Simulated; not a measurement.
# The PbSe/KCl superlattice along [001]: levels across the interface

Wanted: how the levels line up in the PbSe/KCl superlattice along [001]. Spin–orbit coupling is left out of the bands throughout.

Calculated with an electronic-structure code; DFT, LDA, plane-wave PAW, default files, scalar-relativistic.

Most raw output is cut from this account.

**1. Starting point**

The cell holds 16 atoms: 4 Pb, 4 Se, 4 K and 4 Cl. Cell: a = 4.389 Å, b = 4.389 Å, c = 24.313 Å, α = 90.0°, β = 90.0°, γ = 90.0°. It derives from PbSe and KCl. How the cell was made: superlattice; lower half PbSe; upper half KCl; 4 atomic planes a side; in-plane lattice 6.2071 Å as the cubic edge. The structure's axis is c.

Structure file:

```cif
data_structure
_symmetry_space_group_name_H-M 'P 1'
_symmetry_Int_Tables_number 1
_cell_length_a 4.3891
_cell_length_b 4.3891
_cell_length_c 24.3132
_cell_angle_alpha 90.000
_cell_angle_beta 90.000
_cell_angle_gamma 90.000
_cell_volume 468.37
loop_
_atom_site_label
_atom_site_type_symbol
_atom_site_fract_x
_atom_site_fract_y
_atom_site_fract_z
_atom_site_occupancy
Pb1 Pb 0.00000 0.00000 0.99918 1
Se2 Se 0.50000 0.50000 0.99833 1
Pb3 Pb 0.50000 0.50000 0.11756 1
Se4 Se 0.00000 0.00000 0.11793 1
Pb5 Pb 0.00000 0.00000 0.24645 1
Se6 Se 0.50000 0.50000 0.24599 1
Pb7 Pb 0.50000 0.50000 0.36482 1
Se8 Se 0.00000 0.00000 0.36561 1
K9 K 0.00000 0.00000 0.49585 1
Cl10 Cl 0.50000 0.50000 0.49447 1
K11 K 0.50000 0.50000 0.61954 1
Cl12 Cl 0.00000 0.00000 0.62005 1
K13 K 0.00000 0.00000 0.74446 1
Cl14 Cl 0.50000 0.50000 0.74381 1
K15 K 0.50000 0.50000 0.86818 1
Cl16 Cl 0.00000 0.00000 0.86928 1
```

**2. Layer-resolved bands, DOS and potential**

The main run: states along the in-plane path, weighed by the side they lie on, with the projected DOS and the planar potential.

The input, input.yaml:

```yaml
crystal:
  lattice:
    - [4.3890966436, 0.0, 0.0]
    - [0.0, 4.3890966436, 0.0]
    - [0.0, 0.0, 24.3131992359]
  atoms:
    - { symbol: Pb, position: [0.0, 0.0, -0.0008192189] }
    - { symbol: Se, position: [0.5, 0.5, -0.0016728399] }
    - { symbol: Pb, position: [0.5, 0.5, 0.1175573934] }
    - { symbol: Se, position: [0.0, 0.0, 0.1179315893] }
    - { symbol: Pb, position: [0.0, 0.0, 0.2464528822] }
    - { symbol: Se, position: [0.5, 0.5, 0.2459878331] }
    - { symbol: Pb, position: [0.5, 0.5, 0.364823207] }
    - { symbol: Se, position: [0.0, 0.0, 0.3656057852] }
    - { symbol: K, position: [0.0, 0.0, 0.4958546272] }
    - { symbol: Cl, position: [0.5, 0.5, 0.4944742956] }
    - { symbol: K, position: [0.5, 0.5, 0.6195357122] }
    - { symbol: Cl, position: [0.0, 0.0, 0.6200533215] }
    - { symbol: K, position: [0.0, 0.0, 0.744461363] }
    - { symbol: Cl, position: [0.5, 0.5, 0.743805381] }
    - { symbol: K, position: [0.5, 0.5, 0.8681846094] }
    - { symbol: Cl, position: [0.0, 0.0, 0.8692772888] }
kpoints:
  mp_grid: { grid: [6, 6, 1] }
scf:
  occupations: { method: fermi_dirac, width: 0.02 }
  n_extra_bands: 24
hamiltonian:
  xc: lda
  pseudopotentials: { kind: paw }
output:
  forces: true
  stress: true
  write_potential: true
  volumetric_format: []
  dos:
    projected: true
    de: 0.05
    e_range: [-30, 12]
    nscf_kmesh: { grid: [8, 8, 2] }
    method: { smearing: { sigma: 0.1, scheme: gaussian } }
  eigenstates:
    kpoints:
      - [0.5, 0.5, 0.0]
      - [0.46428571, 0.46428571, 0.0]
      - [0.42857143, 0.42857143, 0.0]
      - [0.39285714, 0.39285714, 0.0]
      - [0.35714286, 0.35714286, 0.0]
      - [0.32142857, 0.32142857, 0.0]
      # [... 26 more points ...]
      - [0.5, 0.4, 0.0]
      - [0.5, 0.45, 0.0]
    e_range: [-8.0, 6.0]
    unfold:
      supercell_matrix: [[1, 0, 0], [0, 1, 0], [0, 0, 1]]
      layers: { axis: 3, edges: [0.06223, 0.18223, 0.5567, 0.6767] }
```

Command:

```sh
> dft run input.yaml --threads 3 --pin off --max-ram 8192MiB --backend cpu --events-out ev --progress --plain --runs-dir out
```

Run time: 2.6 min. Hardware: 3 threads of Intel Xeon at 2.80GHz (Skylake/Cascade Lake), shared host; peak memory 1.9 GiB; 7.7 min of CPU time.

This step gave:

| Item | Value |
| --- | --- |
| free energy | -78123.2930 eV |
| Fermi energy | 6.206 eV |
| symmetry operations | 8 |
| pressure | -1.610 GPa |
| gap on the k-mesh | 1.021 eV |
| zero of energy | valence-band maximum |
| share of occupied states in no projected shell | 0.0032 of the occupied states in the window |

A(k,E), total over k along the path and E. Zero: valence-band maximum.

Values in eV⁻¹, 12 rows by 16 columns, each cell a mean:
```
 7.1  6.0  5.3  4.8  4.4  6.0  6.6  6.5  6.2  4.4  3.6  3.3  3.8  4.4  6.2  7.2
 6.2  7.6  7.4  7.1  7.0  8.4  8.6  8.7  5.6  3.7  3.0  3.2  4.4  7.5  7.8  6.2
 3.2  2.6  3.1  2.0  3.4  4.7  3.8  4.3  6.1  4.4  1.8  1.1  3.6  3.5  2.4  3.2
 0.4  0.9  2.0  3.3  3.1  1.2  1.1  1.1  1.9  4.0  4.8  4.7  3.7  2.1  1.0  0.4
 0.1  0.1  0.2  0.9  0.5  0.2  0.2  0.2  0.3  1.2  2.8  3.3  1.3  0.2  0.1  0.1
 0.2  0.2  0.5  1.7  1.7  0.7  0.5  0.6  0.8  1.7  2.7  3.2  1.2  0.3  0.2  0.2
 1.8  2.0  2.9  3.3  3.7  3.9  3.7  4.1  4.6  5.1  5.6  5.0  4.2  2.8  1.9  1.8
 5.0  5.7  6.2  5.7  6.3  9.0 10.4  9.7  7.9  5.7  3.8  3.8  6.2  6.3  5.9  5.0
10.6 11.0 10.1  9.6  8.4  6.3  5.3  5.6  6.8  7.9  8.4  8.4  8.9 11.0 11.1 10.6
 3.1  1.9  1.1  0.6  0.7  1.0  1.0  1.0  0.8  0.5  0.5  0.5  0.4  0.5  1.7  3.1
 0.2  0.2  0.1  0.1  0.1  0.2  0.3  0.2  0.1  0.1  0.1  0.1  0.1  0.1  0.2  0.2
 1.1  0.5  0.3  0.7  1.2  1.8  2.1  1.8  1.2  0.5  0.1  0.1  0.1  0.1  0.4  1.1
```
Columns: k along the path (Å⁻¹) from 0 to 2.44; rows upwards: E (eV) from -7.19 to 6.21.

A(k,E), PbSe middle over k along the path and E. Zero: valence-band maximum.

Values in eV⁻¹, 12 rows by 16 columns, each cell a mean:
```
1.14 0.90 0.56 0.34 0.38 0.77 1.02 0.90 0.66 0.17 0.05 0.03 0.14 0.38 0.87 1.14
1.11 1.33 1.09 1.01 0.93 1.32 1.48 1.38 0.69 0.29 0.29 0.38 0.52 1.18 1.40 1.11
0.37 0.39 0.64 0.41 0.56 0.70 0.40 0.58 1.17 0.95 0.42 0.25 0.86 0.77 0.35 0.37
0.07 0.17 0.45 0.72 0.68 0.21 0.15 0.16 0.40 0.90 1.10 1.06 0.79 0.45 0.19 0.07
0.02 0.02 0.04 0.22 0.12 0.03 0.03 0.03 0.05 0.30 0.65 0.76 0.31 0.03 0.02 0.02
0.04 0.04 0.09 0.35 0.36 0.13 0.09 0.10 0.18 0.39 0.59 0.74 0.28 0.05 0.04 0.04
0.34 0.38 0.61 0.80 0.92 0.93 0.92 0.97 1.03 1.11 1.32 1.15 0.86 0.59 0.35 0.34
0.68 0.85 0.98 0.70 0.62 0.95 1.04 1.06 1.02 0.79 0.47 0.52 1.15 1.03 0.91 0.68
0.72 0.82 0.64 0.64 0.55 0.37 0.33 0.26 0.21 0.23 0.19 0.17 0.26 0.85 0.83 0.72
0.76 0.46 0.24 0.08 0.11 0.18 0.20 0.18 0.13 0.04 0.02 0.02 0.02 0.05 0.42 0.76
0.04 0.03 0.02 0.02 0.02 0.04 0.06 0.04 0.02 0.01 0.01 0.01 0.01 0.01 0.03 0.04
0.27 0.12 0.08 0.18 0.28 0.40 0.48 0.42 0.29 0.12 0.01 0.00 0.01 0.01 0.10 0.27
```
Columns: k along the path (Å⁻¹) from 0 to 2.44; rows upwards: E (eV) from -7.19 to 6.21.

A(k,E), KCl middle over k along the path and E. Zero: valence-band maximum.

Values in eV⁻¹, 12 rows by 16 columns, each cell a mean:
```
0.67 0.54 0.62 0.69 0.54 0.86 0.69 0.90 0.90 0.77 0.92 0.95 0.81 0.74 0.69 0.69
0.40 0.58 0.87 0.88 0.85 0.64 0.53 0.59 0.67 0.76 0.63 0.61 0.75 0.75 0.57 0.40
0.36 0.22 0.07 0.08 0.31 0.51 0.61 0.56 0.37 0.11 0.04 0.03 0.03 0.06 0.21 0.36
0.02 0.02 0.02 0.02 0.03 0.06 0.10 0.08 0.04 0.02 0.02 0.02 0.02 0.02 0.02 0.02
0.01 0.01 0.01 0.01 0.01 0.02 0.02 0.02 0.01 0.01 0.01 0.01 0.01 0.01 0.01 0.01
0.01 0.01 0.01 0.01 0.02 0.02 0.02 0.02 0.02 0.01 0.01 0.01 0.01 0.01 0.01 0.01
0.04 0.04 0.04 0.04 0.04 0.04 0.05 0.05 0.04 0.04 0.03 0.03 0.03 0.03 0.04 0.04
0.53 0.52 0.54 0.64 0.84 1.17 1.37 1.25 0.94 0.66 0.49 0.44 0.44 0.47 0.51 0.53
1.94 1.95 1.92 1.83 1.63 1.30 1.10 1.22 1.53 1.79 1.94 1.97 1.99 1.99 1.96 1.94
0.05 0.06 0.06 0.06 0.06 0.05 0.05 0.05 0.06 0.07 0.10 0.10 0.09 0.07 0.06 0.05
0.02 0.02 0.02 0.02 0.02 0.01 0.01 0.01 0.01 0.02 0.02 0.02 0.02 0.02 0.02 0.02
0.01 0.01 0.01 0.01 0.01 0.01 0.01 0.01 0.01 0.01 0.01 0.01 0.01 0.01 0.01 0.01
```
Columns: k along the path (Å⁻¹) from 0 to 2.44; rows upwards: E (eV) from -7.19 to 6.21.

Peaks of A(k,E) at the labelled points: for each region the eleven nearest the zero at most, each over 6 % of that point's highest, less those above the energy where the solved bands run out; weight and spread sum the levels within three half widths or 0.3 eV, so near peaks share levels. Peaks of the spectral function, the first 40 of 87 rows:

```csv
point,weight on,E (eV),A (1/eV),weight near the peak,rms spread of levels (eV)
M,total,-4.35,7.157,2,0
M,total,-4.01,7.415,2,0
M,total,-3.13,20.67,10,0.151
M,total,-2.83,21.85,10,0.143
M,total,-2.11,7.265,2,0.001
M,total,-0.85,6.556,2,0.002
M,total,3.09,6.657,2,0
M,total,3.83,7.017,2,0
M,total,4.39,10.48,4,0.055
M,total,4.95,8.707,4,0.103
M,total,5.15,9.468,6,0.166
M,PbSe middle,-4.35,2.223,0.667,0
M,PbSe middle,-4.01,1.301,0.344,0
M,PbSe middle,-3.31,1.091,0.537,0.108
M,PbSe middle,-3.11,1.119,0.783,0.198
M,PbSe middle,-2.81,1.229,0.703,0.167
M,PbSe middle,-2.63,1.22,0.56,0.1
M,PbSe middle,-2.11,1.469,0.437,0.001
M,PbSe middle,-0.85,1.285,0.396,0.001
M,PbSe middle,3.09,1.274,0.39,0
M,PbSe middle,3.83,0.304,0.059,0
M,PbSe middle,4.43,2.013,0.663,0.043
M,KCl middle,-3.13,4.188,2.086,0.143
M,KCl middle,-2.83,5.302,1.91,0.097
M,KCl middle,3.83,1.519,0.468,0
M,KCl middle,4.37,0.756,0.279,0.055
M,KCl middle,5.15,0.696,0.345,0.12
M,KCl middle,5.33,0.68,0.327,0.101
M,KCl middle,6.17,2.248,0.9,0.124
Γ,total,-4.13,3.537,1,0
Γ,total,-3.43,4.565,2,0.114
Γ,total,-3.21,5.268,2,0.114
Γ,total,-2.69,25.12,12,0.103
Γ,total,-1.69,8.389,5,0.189
Γ,total,-1.41,7.762,4,0.146
Γ,total,-0.99,4.073,1,0
Γ,total,-0.55,3.642,1,0
Γ,total,2.21,3.405,1,0
Γ,total,3.15,6.105,2,0.035
Γ,total,4.05,7.004,3,0.101
```

The DOS has structure finer than the step of the table below, so its rows give means over 2 eV, whole bins alone (the curve runs from -29.5 to 5.44 eV). Peaks (eV: height): total -29.2: 34.2, -16.3: 161, -12.9: 75.8, -2.9: 42.8; Cl 3p -2.9: 37.8; K 3p -12.9: 72.4; Se 4p -2.1: 7.57, -1.5: 6.78, -1.0: 6.52, -0.5: 6.04; Pb 6s -7.9: 7.88, -0.5: 1.15.

* holds the states left over by the projection beside any projected weight of its own. The DOS by E, zero at the valence-band maximum; means over each step; 7 of 12 lines; values in states/eV/cell:

```csv
E (eV),total,Cl 3p,K 3p,Se 4p,Pb 6s,Se 4s,Pb 6p
-28,0.439,7.2e-4,0,2.3e-4,0,1.5e-5,2.3e-4
-26,0,0,0,0,0,0,0
-24,0,0,0,0,0,0,0
-22,0,0,0,0,0,0,0
-20,0,0,0,0,0,0,0
-18,0,0,0,0,0,0,0
-16,20.0,0.00148,5.9e-4,0.0373,9.9e-4,0.0507,0.00845
-14,5.39,0.0184,1.61,0.00265,0.0204,0.0710,0.0324
-12,14.6,0.0728,10.3,0.0292,0.204,3.15,0.445
-10,0,0,0,0,0,0,0
-8,3.71,0.0329,0,0.564,2.85,0.216,0.0304
-6,0.287,0.00332,0,0.0275,0.192,0.0629,4.1e-4
-4,7.04,4.56,0,1.14,0.0394,0.0193,0.908
-2,13.9,6.74,0,5.09,0.199,0.0595,1.56
0,3.09,0.0561,0,2.26,0.378,0.0235,0.307
2,4.12,0.0571,0,0.443,0.0458,0.254,3.08
4,9.77,0.127,0,1.55,0.0497,0.0602,4.10
```

Sums over each group's atoms; a table of it gives point samples, which can step over narrow peaks. DOS of the group against E, zero at the valence-band maximum; 7 of 20 lines; values in states/eV:

```csv
E (eV),other atoms: Cl 3p,other atoms: Se 4p,other atoms: K 3p,other atoms: Pb 6s,KCl middle: Cl 3p,other atoms: Se 4s,other atoms: Pb 6p
-29,0.0200,0.00740,0,4.3e-5,0.00508,4.7e-4,0.00747
-28,0,0,0,0,0,0,0
-27,0,0,0,0,0,0,0
-26,0,0,0,0,0,0,0
-25,0,0,0,0,0,0,0
-24,0,0,0,0,0,0,0
-23,0,0,0,0,0,0,0
-22,0,0,0,0,0,0,0
-21,0,0,0,0,0,0,0
-20,0,0,0,0,0,0,0
-19,0,0,0,0,0,0,0
-18,0,0,0,0,0,0,0
-17,0,0,0,0,0,0,0
-16,0,7.0e-4,0,2.1e-5,0,2.0e-4,2.3e-4
-15,3.0e-4,1.9e-4,0.0546,4.9e-4,9.2e-5,9.1e-5,0.00312
-14,0,0,0,0,0,0,0
-13,0.229,0.0343,21.6,0.176,0.126,0.980,0.149
-12,0.00102,0.0215,0.200,0.218,4.2e-4,3.64,0.534
-11,0,0,0,0,0,0,0
-10,0,0,0,0,0,0,0
-9,0,0,0,0,0,0,0
-8,0.0540,0.901,0,4.05,4.1e-5,0.157,0.0450
-7,0.0260,0.211,0,1.20,8.6e-5,0.337,0.00336
-6,0,6.7e-5,0,9.3e-4,0,3.6e-4,0
-5,0,0,0,0,0,0,0
-4,0.275,0.892,0,0.0338,0.00748,0.00689,0.773
-3,14.5,1.84,0,0.0748,5.48,0.0327,1.40
-2,0.718,5.69,0,0.267,0.0315,0.0758,1.64
-1,0.224,4.63,0,0.366,0.00362,0.0332,0.654
0,0.0174,0.705,0,0.178,2.2e-4,0.0136,0.0972
1,0.00367,0.0615,0,0.00695,0,0.0481,0.237
2,0.0583,0.320,0,0.0296,0.00136,0.287,3.00
3,0.0769,0.677,0,0.0370,0.00369,0.0870,2.99
4,0.0899,0.755,0,0.0387,0.0272,0.0311,2.31
5,0.199,1.06,0,0.0209,0.0635,0.0195,2.05
```

Simulated valence spectra by photon energy, shown to 13 eV, since a deeper line would dwarf them at some energies; the 100 % can be that line's tail at the edge; this run's widths, added to any smearing of the DOS itself: Gaussian 0.6 eV, Lorentzian 0.2 eV plus 0.08 an eV of depth. Intensity against binding energy, zero at the valence-band maximum; values in % of the maximum within 13 eV:

```csv
binding energy (eV),21.2 eV,40.8 eV,150 eV,1486.7 eV,5414.7 eV
-1.0,1.40,3.28,1.27,2.51,3.35
-0.5,2.75,4.32,1.90,4.21,5.63
0.0,9.77,9.32,4.61,13.3,18.0
0.5,21.7,17.9,9.19,28.2,37.4
1.0,27.6,22.2,12.0,33.9,42.6
1.5,32.1,25.1,15.4,36.6,44.5
2.0,42.3,29.0,26.1,41.0,47.4
2.5,77.0,39.4,65.5,53.8,48.3
3.0,97.3,44.9,90.3,60.0,46.5
3.5,57.4,29.9,52.2,38.0,33.2
4.0,21.4,15.7,18.3,17.6,19.2
4.5,7.80,9.46,7.06,8.65,10.9
5.0,3.71,7.75,4.12,5.99,8.39
5.5,2.37,7.68,3.23,5.69,8.92
6.0,1.94,8.22,3.10,6.65,11.9
6.5,2.17,9.34,3.60,9.36,19.0
7.0,3.23,11.2,4.78,14.5,32.8
7.5,4.81,13.5,6.16,20.5,48.6
8.0,4.65,14.6,6.17,20.1,46.3
8.5,2.58,14.6,5.13,14.2,29.0
9.0,1.22,15.5,4.96,11.4,19.7
9.5,0.717,17.7,5.78,11.8,18.5
10.0,0.502,20.9,7.50,14.1,21.2
10.5,0.386,25.6,10.7,18.8,27.8
11.0,-,33.2,17.0,28.5,42.7
11.5,-,45.5,29.7,46.3,69.4
12.0,-,62.3,53.1,68.5,91.5
12.5,-,84.1,88.3,92.4,99.3
```

Maxima picked by a test of local sharpness, so broad peaks and shoulders can be missing; peaks within 0.45 eV of a curve's cut are left out. Valence peaks, by row:

```csv
photon energy (eV),binding energy (eV),height (% of the maximum within 13 eV),main shell,its share (%)
21.2,7.739,5.108,Se 4p,50.88
21.2,2.889,100,Cl 3p,84.51
40.8,16.29,1124,Pb 5d,99.69
40.8,2.889,46.05,Cl 3p,62.72
150,28.99,13.64,K 3s,96.75
150,16.29,58.24,Pb 5d,88.14
150,12.84,100,K 3p,88.89
150,7.739,6.418,Pb 6s,30.1
150,2.889,92.3,Cl 3p,93.87
1487,28.99,28.64,K 3s,93.81
1487,16.29,405.1,Pb 5d,97.86
1487,12.84,100,K 3p,59.67
1487,7.739,21.52,Pb 6s,49.63
1487,2.839,62.05,Cl 3p,64.97
5415,28.99,42.5,K 3s,93.57
5415,16.29,649.3,Pb 5d,98.39
5415,12.64,100,Se 4s,30.23
5415,7.689,50.89,Pb 6s,69.54
5415,2.689,48.89,Se 4p,34.93
```

The planar mean, electrostatic potential oscillates, so the rows of the table below give means over windows of 2.97 Å about each position, cut where the curve ends. Its maxima inside the range that stand out by 2 % of the span (Å: eV): 1.4: 3.01, 4.5: 3.56, 7.4: 3.04, 10.5: 3.81, 13.5: 3.52, 16.6: 3.59, 19.6: 3.53, 22.6: 3.80. Its minima: 2.8: -8.15, 5.9: -8.14, 8.9: -8.09, 12.0: -7.82, 15.1: -7.82, 18.1: -7.88, 21.1: -7.77.

From the valence-band maximum. Planar mean, electrostatic potential against z; means over each step:

```csv
z (Å),"planar mean, electrostatic potential (eV)"
1.49,-2.94
4.46,-1.89
7.42,-2.94
10.39,-0.947
13.36,-0.861
16.33,-0.879
19.30,-0.887
22.27,-0.916
```

The intensity has structure finer than the step of the table below, so its rows give means over 2 eV, whole bins alone (the curve runs from -29.5 to 1.44 eV). Peaks (eV: height): Se K-beta valence -1.6: 100.0; Se K-beta valence, E along x -1.6: 98.7; Se K-beta valence, E along y -1.6: 98.7; Se K-beta valence, E along z -1.5: 103; Se L3-N1 -12.0: 100.0.

Shapes are the site's partial DOS without matrix elements, which overweights lines from ligand s bands. The intensity by emission energy less the core level's binding energy, zero at the valence-band maximum; means over each step; 7 of 10 lines; values in % of the unpolarised maximum:

```csv
emission energy less the core level's binding energy (eV),Se K-beta valence,"Se K-beta valence, E along x","Se K-beta valence, E along y","Se K-beta valence, E along z",Se L3-N1,Cl K-beta,"Cl K-beta, E along x"
-28,0.382,0.368,0.368,0.409,0.471,0.0633,0.0635
-26,0.447,0.437,0.437,0.467,0.616,0.0604,0.0604
-24,0.539,0.530,0.530,0.557,0.841,0.0689,0.0688
-22,0.671,0.660,0.660,0.694,1.22,0.0838,0.0835
-20,0.880,0.863,0.863,0.914,1.97,0.106,0.106
-18,1.27,1.24,1.24,1.33,3.84,0.144,0.142
-16,1.79,1.74,1.74,1.91,8.62,0.221,0.215
-14,2.31,2.20,2.20,2.52,29.6,0.503,0.500
-12,3.44,3.31,3.31,3.71,84.3,0.673,0.669
-10,6.24,6.12,6.12,6.48,28.6,0.654,0.630
-8,12.9,12.7,12.7,13.3,13.9,1.34,1.17
-6,18.0,17.9,17.9,18.1,7.69,3.59,3.48
-4,45.8,46.3,46.3,45.0,3.56,40.0,39.8
-2,92.0,91.5,91.5,93.0,3.85,44.7,46.1
0,62.2,61.0,61.0,64.4,2.05,4.13,3.84
```

Sums over each group's atoms; left-over states aren't shared out by site. Site centres, by row:

```csv
group,element,shell,occupied states,centre of occupied part (eV),centre up to the window's top (eV)
PbSe middle,Pb,6s,1.946,-6.861,-6.638
PbSe middle,Pb,6p,1.642,-3.969,1.237
PbSe middle,Pb,5d,9.997,-16.25,-16.24
PbSe middle,Se,4s,1.821,-11.53,-10.38
PbSe middle,Se,4p,4.536,-2.342,-1.001
KCl middle,K,3s,1.984,-29.18,-29.18
KCl middle,K,4s,0.2782,-9.156,0.9868
KCl middle,K,3p,5.934,-12.91,-12.91
KCl middle,Cl,3s,1.901,-14.42,-13.66
KCl middle,Cl,3p,5.782,-3.064,-2.945
other atoms,Pb,6s,5.817,-6.907,-6.644
other atoms,Pb,6p,4.899,-3.945,1.225
other atoms,Pb,5d,29.99,-16.28,-16.27
other atoms,Se,4s,5.474,-11.44,-10.33
other atoms,Se,4p,13.77,-2.212,-0.9835
other atoms,K,3s,5.956,-29.12,-29.12
other atoms,K,4s,0.8568,-8.808,0.6727
other atoms,K,3p,17.8,-12.86,-12.86
other atoms,Cl,3s,5.707,-14.38,-13.66
other atoms,Cl,3p,17.21,-3.05,-2.886
```

Window up to 5.4 eV. Shell moments, by row:

```csv
element,shell,occupied states an atom,centre of occupied part (eV),rms width of occupied part (eV),centre up to the window's top (eV),rms width up to the window's top (eV)
Pb,6s,1.941,-6.896,2.79,-6.643,3.177
Pb,6p,1.635,-3.951,3.701,1.228,4.021
Pb,5d,9.997,-16.27,0.6732,-16.27,0.7387
Se,4s,1.824,-11.47,2.132,-10.34,4.306
Se,4p,4.578,-2.244,2.092,-0.988,3.143
K,3s,1.985,-29.13,0.08268,-29.13,0.08268
K,4s,0.2838,-8.893,6.659,0.7564,7.043
K,3p,5.934,-12.87,0.3481,-12.87,0.3481
K,4p*,0.1681,-2.687,1.442,4.217,1.955
Cl,3s,1.902,-14.39,1.079,-13.66,3.757
Cl,3p,5.747,-3.054,1.196,-2.901,1.578
```

(Part 1 of 2 ends here.)

[Logs are printed without paths, hosts, clocks, repeated set-up lines and the standing remarks that a program may print on its own settings, such as how far it seeks lower states.]

[Hosts, paths, dates, database ids (printed as entryN), source tags and the programs' standing remarks are cut or masked in the printed files.]

[Maps of the electrostatic potential energy from the program leave out the sawtooth potential of an applied field or a dipole correction, so their vacuum need not be flat; work functions include it.]
